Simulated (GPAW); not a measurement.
Records of electronic-structure calculations.

**Screening of a field by a 8-layer slab of Al(100)**

The cell holds 8 atoms: 8 Al. Its edges and angles: a = 2.864 Å, b = 2.864 Å, c = 32.175 Å, α = 90.0°, β = 90.0°, γ = 90.0°. Vacuum lies along c.

* method: GPAW, PAW setups; slab in vacuum (and 2 further levels or steps)
* program: GPAW 26.7.0
* settings of one run: mode pw, cutoff 400 eV, PBE, k mesh (11, 11), fermi-dirac smearing, smearing width 0.1 eV, nbands 200, dipole on, probe 6.8 Å
* cost: 9 runs, 12 min in all on 1 thread of AMD EPYC 9R14 (Zen 4), shared host (the runs of this entry)
* notes: The in-plane lattice was kept as typed, which isn’t the functional’s own and leaves some strain; spin-orbit coupling and temperature are left out.
* work function, upper and lower face: 4.209 and 4.217 eV
* dipole along the normal: 2.8e-4 e Å
* induced dipole per field: 0.792 e Å per V/Å
* out-of-plane polarisability per area, α/(ε0 A): 17.5 Å

The field induces 0.792 e Å per V/Å, a polarisable thickness α/(ε0 A) of 17.5 Å beside 14.2 Å between the outermost nuclei. A perfect conductor would give the distance between its two image planes; a dielectric of thickness t gives t(1 - 1/ε). The measured value for this face is 4.32 eV (as compiled in "Properties of real metallic surfaces: Effects of density functional semilocality and van der Waals nonlocality", 2017, arxiv:1702.08515); the relaxed upper face lies 0.11 eV under it with PBE. Measured work functions scatter by a tenth of an eV or more between methods.

[Hosts, paths, dates, database ids (printed as entryN), source tags and the programs' standing remarks are cut or masked in the printed files.]
